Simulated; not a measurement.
# A hole started on a pair of Cl atoms pulled together in SrCl2 (Fm-3m), part 2 of 2

Aim: find out whether an added hole stays on a pair of Cl atoms pulled together in SrCl2 (Fm-3m) by distorting the lattice there, how its energy compares with the band edge, and how the answer depends on the level of theory. The model is a cell of 48 host atoms.

Plane-wave PAW DFT, PBE0; relaxation of all atoms of a supercell at fixed charge in a uniform background; PAW set soft_1.

So far. Step 2 (Relaxation with the hole, PBE0): Largest moments: 0.40 μB on Cl38, 0.40 μB on Cl27 and 0.02 μB on Cl48. The sizes of the moments in the atoms' spheres add to about 0.9 μB, shared by 2.3 atoms in effect, 94 % of it within 3.2 Å of the largest: the carrier is localised at or next to the trial site.

In doubt: the hybrid run may have settled on a false gap or state (in some of the runs), so the values of those runs are not to be relied on; a hybrid run on one k-point (step 4), which bears on gaps, levels and energies.

### 3. The states that it is compared with

Its energy has a meaning only beside the cell without the carrier and the carrier left in the undistorted cell, under the same functional.

Times on 8 threads of Arm Neoverse V2, shared host:

```tsv
charge	start	kind	largest moment on one atom (μB)	time
0	ideal sites	relaxation	-	36 s
+1	ideal sites	single point, state in doubt	0.03	1.7 min
```

Distances from Cl38, which holds the largest moment, without and with the hole:

```tsv
atom	without (Å)	with (Å)	change (Å)
Cl27	3.45	2.59	-0.86
Sr7	2.99	3.04	0.05
Sr1	2.99	3.36	0.37
Sr10	2.99	3.04	0.05
Sr6	2.99	3.36	0.37
```

The hole binds Cl38 and Cl27 into a pair, 3.45 Å apart without it and 2.59 Å with it.

### 4. States in the gap, PBE0

A single point on the relaxed atoms asks for the levels and how far each is spread.

File qp1_M1_trap.hyb/input.yaml:

```yaml
crystal:
  checkpoint: "../qp1_M1_trap.hrelax.run"
  host: checkpoint
total_charge: 1
basis:
  ecutwfc: 420
  xc_grid: 2
hamiltonian:
  xc: pbe0
  pseudopotentials: { kind: paw, paw: { folder: soft_1 } }
kpoints:
  mp_grid: { grid: [1, 1, 1] }
magnetization:
  spin_polarized: true
  initial_magnetization: 1
  spin_locking: { lock_magnetization: hard }
scf:
  occupations: { method: fixed }
  max_iter: 100
output:
  forces: true
  charged_corrections:
    epsilon: 3.01
    static_epsilon: 7.8
    defect_position: [0.375, 0.375, 0.25]
  eigenvalues: true
  eigenstates: { localisation: true }
  populations: true
  efg: {}
  write_density: true
  write_potential: true
  volumetric_format: npy
checkpoint:
  read: "../qp1_M1_trap.hrelax.run"
  write: "../qp1_M1_trap.hyb.run"
  compress: false
  write_wavefunctions: true
  write_every: 100000
```

The run is started by

```sh
$ dft run input.yaml --threads 8 --pin off --max-ram 17899MiB --backend cpu --events-out ev --progress --plain --runs-dir out
```

Numbers of over 12 decimals in the logs are rounded to 6 here.

What it wrote:

```text
[...]
crystal.checkpoint: the structure is that of <dir>, a `relax` run, at its step 5: its result, under pbe0 at a charge of 1 e; 48 atoms read, 2 with a starting moment; crystal.structure_sha256 for this input is
Sr: output.efg is read without spin–orbit coupling, which moves field gradients at and beside such atoms by some per cent and up to a factor of two; PAW files take it under magnetization.noncollinear and magnetization.spin_orbit
[...]
Crystal: 48 atoms, lattice volume = 1318.543 Å³
Basis set: ecut = 420 eV, 25699 PW (Γ), exchange–correlation on 160×160×160 points (8 copies of the dense FFT grid, shifted against one another)
Bands: 240, of which v1, the nominal top of the filled ones, is band 192 counted from 1 (191 counted from 0)
Symmetry: 1 space group operations
[...]
k-points: 1
[...]
Stability of the state it starts from, as read at its close in the collinear treatment: not read, because the functional holds exact exchange (a hybrid, or Hartree-Fock), whose exchange loop this test does not read (fock_operator); its run was given moments
[...]
Frozen-core exchange: fock
[...]
SCF iter   2: F=-91445.326484 eV  HF=-91445.326484 eV  |F-HF|=2.78e-9  |Δ(HF+E_count)|=   3.49e-9  Δρ=3.17e-7 (↑3.03e-7 ↓3.17e-7)  dr2=3.89e-9  dr2_m=1.24e-10  M=1.000 μB ∫|m|=1.111 μB  ethr=2.51e-12 (applied; sched 1.22e-12)  ⟨swp⟩=5.5  Hψ=1172  notcnv=0  defer=6
SCF 1 converged in 2 iterations: F = -91445.326484 eV  dr2 = 3.89e-9
[...]
hybrid outer 1: dexx = +6.621e-10 eV, tail = 8.20e-9 eV
[...]
atom  26  Cl V_zz =    -0.734237   η = 0.5695   by run symmetry: allowed
[...]
atom  27  Cl V_zz =   +26.594973   η = 0.1195   by run symmetry: allowed
[...]
atom  38  Cl V_zz =   +26.604112   η = 0.1198   by run symmetry: allowed
[...]
atom  39  Cl V_zz =    -0.732765   η = 0.5719   by run symmetry: allowed
[...]
atom  42  Cl V_zz =    -0.730558   η = 0.5822   by run symmetry: allowed
[...]
--- Charged-cell corrections in eV (Makov–Payne, q = +1.000 e, ε = 3.010 of the electrons, 7.800 with the ions) ---
[...]
E_corr1          = +0.630072  (monopole, q²α_M/2εL)
  F Makov-Payne    = n/a  (the rows are of the electrons' constant alone; dft place-levels tells what screens the charge)
[...]
--- Band table (eV) ---
[...]
--- Löwdin populations: 48 sites ---
  site symbol       q [e]    m [muB]
     0     Sr      8.3382     0.0005
     1     Sr      8.3416    -0.0000
[...]
6     Sr      8.3394    -0.0015
[...]
9     Sr      8.3394    -0.0015
[...]
17     Cl      7.7400     0.0011
[...]
20     Cl      7.7400     0.0011
  [... 1 atom left out ...]
    22     Cl      7.7400     0.0011
  [... 2 atoms left out ...]
    25     Cl      7.7400     0.0011
    26     Cl      7.3666     0.4791
  [... 10 atoms left out ...]
    37     Cl      7.3665     0.4792
    38     Cl      7.7400     0.0011
  [... 2 atoms left out ...]
    41     Cl      7.7400     0.0010
  [... 6 atoms left out ...]
  spilling = 0.006992 (of n_electrons = 383.000000)
[key lines of the parts left out:]
Magnetization: 1.0000 μB (192.0000 up, 191.0000 down)
Free energy (F): -91445.326484 eV
Fermi energy:    2.082239 (↑ 2.082239, ↓ 2.064259) eV
```

Wall time 57 s (8 threads of Arm Neoverse V2, shared host); peak memory 2.6 GiB.

States next to the filling edge at the first k-point, on the run's own zero (eigenstates.tsv). The participation number counts the atoms that a state is spread over, of 48; bands count from 0.

```tsv
spin	band	energy (eV)	occupation	participation	largest share on	share
down	185	1.808	1.00	26.0	Cl25	0.06
down	186	1.881	1.00	18.4	Cl31	0.07
down	187	1.887	1.00	18.6	Cl20	0.07
down	188	2.063	1.00	32.0	Cl36	0.04
down	189	2.063	1.00	30.5	Cl37	0.04
down	190	2.064	1.00	25.6	Cl20	0.05
down	191	4.416	0.00	2.4	Cl27	0.45
down	192	9.548	0.00	46.9	Cl17	0.03
down	193	9.680	0.00	42.5	Sr4	0.05
down	194	9.689	0.00	45.8	Sr4	0.03
down	195	9.704	0.00	43.6	Sr1	0.04
up	186	1.809	1.00	24.6	Cl25	0.07
up	187	1.878	1.00	18.2	Cl31	0.07
up	188	1.885	1.00	18.4	Cl20	0.07
up	189	2.053	1.00	31.0	Cl29	0.04
up	190	2.055	1.00	29.8	Cl37	0.05
up	191	2.082	1.00	26.4	Cl20	0.05
up	192	9.538	0.00	46.8	Cl17	0.03
up	193	9.674	0.00	42.7	Sr4	0.05
up	194	9.688	0.00	45.8	Sr4	0.03
up	195	9.696	0.00	43.8	Sr1	0.04
up	196	10.333	0.00	23.6	Sr7	0.12
```

Under PBE0 at the zone centre alone, the highest filled state is spin up, spread over 26 of 48 atoms, and the lowest empty one, 2.33 eV above it, is spin down, spread over 2 of 48 atoms.

Löwdin populations of the atoms near the centre, and their excess over far atoms of the same element, which can also hold differences between inequivalent host sites (the log counts sites from 0):

```tsv
atom	distance from the centre (Å)	electrons	excess
Cl38	1.30	7.367	-0.373
Cl27	1.30	7.367	-0.373
Sr10	2.75	8.339	-0.002
Sr7	2.75	8.339	-0.002
Cl42	3.83	7.740	0.001
Cl18	3.83	7.740	0.001
Cl39	3.83	7.740	0.001
Cl23	3.83	7.740	0.001
```

The largest moments in the atoms' spheres: Cl38 0.40, Cl27 0.40, Cl48 0.02, Cl17 0.02, Cl21 0.00, Cl44 0.00 μB.

Isotropic hyperfine couplings from the contact spin densities (Fermi contact term with core polarisation, no dipolar part), the largest:

```tsv
atom	isotope	distance from the centre (Å)	contact spin density (e/Å³)	A (MHz)
Cl27	35Cl	1.30	1.03	67.2
Cl38	35Cl	1.30	1.03	67.1
Cl48	35Cl	4.98	0.0582	3.8
Cl17	35Cl	4.98	0.0581	3.8
Sr10	87Sr	2.75	-0.0579	1.7
Sr7	87Sr	2.75	-0.0579	1.7
Cl42	35Cl	3.83	-0.00428	-0.3
Cl23	35Cl	3.83	-0.00426	-0.3
Cl18	35Cl	3.83	-0.00425	-0.3
Cl39	35Cl	3.83	-0.00424	-0.3
```

Spin density in the ab plane at fractional z = 0.250, through the centre, with atoms of Sr and Cl within 0.45 Å of it.

Ten even steps from '0' (-0.01 e/Å³) to '9' (0.34 e/Å³), each cell a mean:
```
0000000000000000000000000000000000
0000000000000000000000000000000000
0000000000000000000000000000000000
0000000000000000000000000000000000
0000000000000000000000000000000000
0000000000000000000000000000000000
0000000000000000000000000000000000
0000000000000000000000000000000000
0000000000000000000000000000000000
0000000000000000000000000000000000
0000000000000000133100000000000000
0000000000000000496200000000000000
0000000000000243132000000000000000
0000000000000399300000000000000000
0000000000000023100000000000000000
0000000002552000000000000000000000
0000000002783000000000000000000000
0000001473121000000000000000000000
0000002583000000000000000000000000
0000001221000000000000000000000000
0000000000000000000000000000000000
0000000000000000000000000000000000
0000000000000000000000000000000000
0000000000000000000000000000000000
```
Columns run along a (12.0 Å), rows up along b (12.0 Å). Atoms in or near the plane, at fractional coordinates: Sr at (0.00, 0.75), Sr at (0.23, 0.52), Sr at (0.52, 0.23), Sr at (0.75, 0.00), Cl at (0.01, 0.01), Cl at (0.25, 0.76), Cl at (0.47, 0.47), Cl at (0.76, 0.25), Cl at (0.99, 0.51), Cl at (0.28, 0.28), Cl at (0.51, 0.99), Cl at (0.74, 0.74).

Electrostatic potential energy in the ab plane at fractional z = 0.250, through the centre, with atoms of Sr and Cl within 0.45 Å of it. With pseudopotentials it is smooth inside the atoms' cores, unlike the true potential.

Values in eV, 13 rows by 16 columns, each cell a mean:
```
-14   6  10  10  10  10   7 -23 -23   3  -1 -48 -48  -2   6 -10
  2   4   8   9   7   9   9   7   8   9   5   2   4   7   8   5
-56  -8   5 -15 -27   1  10  10  10  10   8  -7 -14   5   3 -33
-52  -1   3 -26 -19   6  10  10  10  10   0 -33 -25   4  -5 -62
  3   8   8   4   3   6   8   9   9   9   6  -2   6   8   4  -2
-15   4   2 -35 -44  -2   7   4   3   8   9  10  10   9   8  -6
-27   3 -12 -73 -47   1  -5 -33 -22   7   9  10  10  10   2 -32
  5   7   1  -5   2   6  -7 -22  -2   8   9  10  10  10   7  -1
 10   9   8   4 -18 -14   5   4  -3  -1   6   7   0   5   9  10
 10  10   8 -12 -35 -15   4 -29 -72 -30   4 -18 -34  -7   9  10
 10   9   8   4   1   7   2 -34 -47  -5   6 -12 -12   6   9  10
  0   4   9   9   9   9   6   3   3   7   8   5  -1   2   7   8
-34 -10   9  10  10  10   8 -10 -28  -4   3 -35 -67 -16   5 -15
```
Columns run along a (12.0 Å; values clipped at the 3rd and 97th percentile), rows up along b (12.0 Å). Atoms in or near the plane, at fractional coordinates: Sr at (0.00, 0.75), Sr at (0.23, 0.52), Sr at (0.52, 0.23), Sr at (0.75, 0.00), Cl at (0.01, 0.01), Cl at (0.25, 0.76), Cl at (0.47, 0.47), Cl at (0.76, 0.25), Cl at (0.99, 0.51), Cl at (0.28, 0.28), Cl at (0.51, 0.99), Cl at (0.74, 0.74).

Valence density in the ab plane at fractional z = 0.250, through the centre, with atoms of Sr and Cl within 0.45 Å of it. It is the smooth field of the valence electrons, not physical close to the nuclei.

Ten even steps from '0' (0.0 e/Å³) to '9' (2.5 e/Å³), each cell a mean:
```
6530000000000025545410159896200146
2100000000000013543100025641000012
0000000000000001100000000000000000
1210000112210000000000000010000001
8841002456520000000000012442100036
7951014625520000000000145464100278
9620024655200000000000254363100389
3100012331000000000000245531000134
0000000000000000000000011100000000
2210000133200000000000000000000001
6531014899510001221000000000000135
3631038879510135553100000000000354
5410037985100254363100000000001365
2100012220000255641000000000000233
0000000000111122210000000000000000
0000000024432100000000000011000000
0000000255453100145420002455310000
0000001354552002799830025546410000
0000001244310015978720136555200000
0000000011000014775200024432000000
0000000000000001110000001100000000
2221000000000000011100000011000001
5652000000000001345310002676300024
3452000000000013645520038889400146
```
Columns run along a (12.0 Å), rows up along b (12.0 Å). Atoms in or near the plane, at fractional coordinates: Sr at (0.00, 0.75), Sr at (0.23, 0.52), Sr at (0.52, 0.23), Sr at (0.75, 0.00), Cl at (0.01, 0.01), Cl at (0.25, 0.76), Cl at (0.47, 0.47), Cl at (0.76, 0.25), Cl at (0.99, 0.51), Cl at (0.28, 0.28), Cl at (0.51, 0.99), Cl at (0.74, 0.74).

Uncorrected and at zero smearing, the relaxed cell lies 0.47 eV below the carrier in the undistorted cell.

This is not yet the binding energy: the image correction is missing, and with exact exchange at one k-point the spread carrier of the reference is itself shifted by a finite-cell term.

### 5. Placing the level against the band edges

A charged cell interacts with its images and has another zero of potential than the host, so place-levels corrects and aligns it with a run of the defect-free crystal.

File levels.hyb.yaml:

```yaml
host:
  run: host.hyb.run
states: [qp1_M1_trap.hyb.run, q0_ideal.hyb.run, q0_M2_trap.hyb.run]
geometry_from:
  qp1_M1_trap.hyb.run: qp1_M1_trap.hrelax.run
  q0_ideal.hyb.run: q0_ideal.hrelax.run
  q0_M2_trap.hyb.run: q0_M2_trap.hrelax.run
chemical_potentials: {}
```

The run is started by

```sh
$ dft place-levels levels.hyb.yaml -- --threads 8 --pin off --max-ram 17899MiB
```

What it wrote:

```text
[...]
(+1/0) 0.345 eV above the valence edge, 7.140 eV under the conduction edge
formation energy of charge +1: -0.345 eV with the Fermi level at the valence edge
formation energy of charge 0: -0.000 eV with the Fermi level at the valence edge
  edges by pbe0, gap 7.485 eV; the host is sampled to repeats of 11.96 Å
  the defect's cells are sampled to repeats of 11.96 Å, like sampling
  charge +1: -91445.0747 eV with its correction of +0.252 eV, at epsilon 7.8, aligned at sites: +0.0086 eV, mean over 18 atomic sites at or beyond 5.98 Å from the defect at [0.3750, 0.3750, 0.2500], with -0.000368 for the charge's moments and without [...]
  charge +1: by its spins about the atoms it stands at 0.375 0.375 0.250, with an rms radius of about 2.0 Å (1.3 1.3 0.7 Å across the planes of the cell's vectors)
  charge 0: +0.000 eV for its dipole among its images, +0.000 omitted
  charge 0: states[2] (q0_M2_trap.hyb.run) stands 6.264 eV higher, with a moment of 2.00 μB against 0.00
  of the host: (host) band edges are its mesh's, and a band can turn off it. A run with kpoints.band_path: { path: [VBM, CBM], npoints: 1 } finds the zone's; [...]
  of states[0] (qp1_M1_trap.hyb.run): its only k-point is the zone centre, where a defect's energies can be off by tenths of an eV or more: see "From the zone centre to a mesh" in the quickstart; [...]
  of states[1] (q0_ideal.hyb.run): its only k-point is the zone centre, where a defect's energies can be off by tenths of an eV or more: see "From the zone centre to a mesh" in the quickstart
  of states[2] (q0_M2_trap.hyb.run): its only k-point is the zone centre, where a defect's energies can be off by tenths of an eV or more: see "From the zone centre to a mesh" in the quickstart; [...]
```

Run time: 0.66 s. Hardware: 8 threads.

Counted from the neutral cell, this state lies 0.34 eV below a free hole at the valence top.

### 6. Koopmans check

With the atoms held, the hole is filled again. If the energy is linear in the filling of the trapped state, its one-particle level equals the difference of the two total energies; the miss tells whether the cure for self-interaction is too weak or too strong.

File vertical.hyb.yaml:

```yaml
host:
  run: host.hyb.run
states: [qp1_M1_trap.hyb.run, q0_ideal.hyb.run, q0_M2_trap.hyb.run]
geometry_from:
  qp1_M1_trap.hyb.run: qp1_M1_trap.hrelax.run
  q0_ideal.hyb.run: q0_ideal.hrelax.run
  q0_M2_trap.hyb.run: q0_M2_trap.hrelax.run
  qp1_M1_trap.hyb.at_q0.run: qp1_M1_trap.hrelax.run
chemical_potentials: {}
epsilon: 3.01
static_epsilon: 7.8
vertical:
  - { from: qp1_M1_trap.hyb.run, to: qp1_M1_trap.hyb.at_q0.run, alignment: { sites: { defect_position: [0.375, 0.375, 0.25] } } }
```

The run is started by

```sh
$ dft place-levels vertical.hyb.yaml -- --threads 8 --pin off --max-ram 17899MiB
```

What it wrote:

```text
[...]
(+1/0) 0.345 eV above the valence edge, 7.140 eV under the conduction edge
formation energy of charge +1: -0.345 eV with the Fermi level at the valence edge
formation energy of charge 0: -0.000 eV with the Fermi level at the valence edge
vertical +1 to 0: -5.084 eV against the conduction edge, +2.401 eV against the valence edge
  from vertical[0].from (qp1_M1_trap.hyb.run) to vertical[0].to (qp1_M1_trap.hyb.at_q0.run): correction +0.134 eV (with +0.000 eV of the moments' energy among images, +0.000 omitted), at epsilon 3.01, the first's at 7.8; [...]
  one-particle level at charge +1: +1.844 eV over the valence edge, correction -0.494 eV
  of that level: its mesh has one k-point along a cell vector, or a list of points, so that it can be tenths of an eV off: output.eigenstates.nscf_kmesh removes part of the error, and two divisions an axis in kpoints.mp_grid remove most of it
  one-particle level at charge 0: +2.947 eV over the valence edge, correction +0.762 eV
[...]
edges by pbe0, gap 7.485 eV; the host is sampled to repeats of 11.96 Å
  the defect's cells are sampled to repeats of 11.96 Å, like sampling
[...]
charge +1: by its potential at epsilon 3.01 it stands at 0.375 0.375 0.250, with an rms radius of about 1.5 Å (1.1 1.1 0.0 Å across the planes of the cell's vectors)
  charge 0: +0.000 eV for its dipole among its images, +0.000 omitted
[...]
of vertical[0].from (qp1_M1_trap.hyb.run): its only k-point is the zone centre, where a defect's energies can be off by tenths of an eV or more: see "From the zone centre to a mesh" in the quickstart; [...]
  of vertical[0].to (qp1_M1_trap.hyb.at_q0.run): its only k-point is the zone centre, where a defect's energies can be off by tenths of an eV or more: see "From the zone centre to a mesh" in the quickstart; [...]
```

Run time: 0.75 s. Hardware: 8 threads.

For the trial state:

```tsv
vertical level from total energies (eV)	its correction (eV)	one-particle level at charge +1 (eV)	at charge 0 (eV)
2.40	0.13	1.84	2.95
```

All above the valence top and corrected for the images. The level at charge +1 misses the vertical level by 0.56 eV, less than the image corrections that enter it (-0.49 eV on the one-particle level, 0.13 eV on the vertical one), so the test is rough.

### 7. Relaxing again with PBEsol

The relaxed structure is now handed to a plain semilocal functional and relaxed again, to see what is left without exact exchange or U. The start is the structure of PBE0.

File qp1_M1_trap.semirelax/input.yaml:

```yaml
crystal:
  checkpoint: "../qp1_M1_trap.hrelax.run"
  host: checkpoint
total_charge: 1
basis:
  ecutwfc: 420
  xc_grid: 2
hamiltonian:
  xc: pbesol
  pseudopotentials: { kind: paw, paw: { folder: soft_1 }, xc_functional: pbe }
kpoints:
  mp_grid: { grid: [1, 1, 1] }
magnetization:
  spin_polarized: true
  initial_magnetization: 1
  spin_locking: { lock_magnetization: hard }
scf:
  occupations: { method: fermi_dirac, width: 0.01 }
  max_iter: 100
output:
  forces: true
  charged_corrections:
    epsilon: 3.01
    static_epsilon: 7.8
    defect_position: [0.375, 0.375, 0.25]
relax:
  f_tol: 0.02
  max_steps: 60
  escape_saddle: false
checkpoint:
  read: "../qp1_M1_trap.hrelax.run"
  write: "../qp1_M1_trap.semirelax.run"
  compress: false
  write_wavefunctions: true
  write_every: 100000
```

The run is started by

```sh
$ dft run input.yaml --threads 8 --pin off --max-ram 17899MiB --backend cpu --events-out ev --progress --plain --runs-dir out
```

The job ended after 36 s (8 threads; peak memory 2.1 GiB).

The relaxation took 6 steps and gained 0.38 eV.

From the single point at the end of this step. The sizes of the moments in the atoms' spheres add to about 1.0 μB, shared by more than 30 atoms in effect: the carrier has spread out.

No level is given here: the program refused to align this charged cell with the host.

### 8. All levels of theory side by side

```tsv
level of theory	atoms	gap (eV)	atoms that share the moment	localised	energy against the free hole (eV)	Koopmans miss (eV)	time for the trial state
PBE0 †	relaxed	7.48	2.3	yes	-0.34	-0.56	6.8 min
PBEsol	relaxed	-	more than 30	no	-	-	47 s
```

† Here the hybrid relaxation or its single point carries a warning about the state that it reached (a narrow gap in its semilocal warm-up or between frontier levels), so a lower state with the carrier may exist.

### 9. Results

| Item | Value |
| --- | --- |
| carrier localised (PBEsol) | no |
| state found, lowest state in doubt (PBE0) | localised |

In words: With PBE0 the hole is localised, shared by Cl38 and Cl27, and lies 0.34 eV below the free carrier: a stable small polaron at this level. The hybrid relaxation or its single point carries a warning about the state that it reached (a narrow gap in its semilocal warm-up or between frontier levels), so a lower state with the carrier may exist; the numbers describe the state found. The hole binds Cl38 and Cl27 into a pair, 3.45 Å apart without it and 2.59 Å with it (PBE0). The answer hangs on the method: localised after relaxing with PBE0, spread with PBEsol. Semilocal functionals favour spread carriers, so their answer alone decides nothing. The Koopmans misses (0.56 eV with PBE0) allow no firm verdict on self-interaction, since a miss is smaller than the correction that enters it. A relaxation step took 70 s with PBE0 and 6 s with PBEsol. Band edges are read at the supercell's zone centre, where a test without exact exchange finds the host's gap within 0.05 eV of that on a dense mesh. The point with the carrier in the undistorted cell ran without the search for lower states. One trial site was relaxed, so another site or form can lie lower. What this leaves open: sampling at the zone centre alone can move energies of charged and open-shell states by tenths of an eV or more in cells of this size.

[Logs are printed without paths, hosts, clocks, repeated set-up lines and the standing remarks that a program may print on its own settings, such as how far it seeks lower states.]

[Hosts, paths, dates, database ids (printed as entryN), source tags and the programs' standing remarks are cut or masked in the printed files.]

[For some hosts the program warned that the k-mesh of the response run may be too coarse for force constants and the static dielectric constant; such warnings are not shown here.]
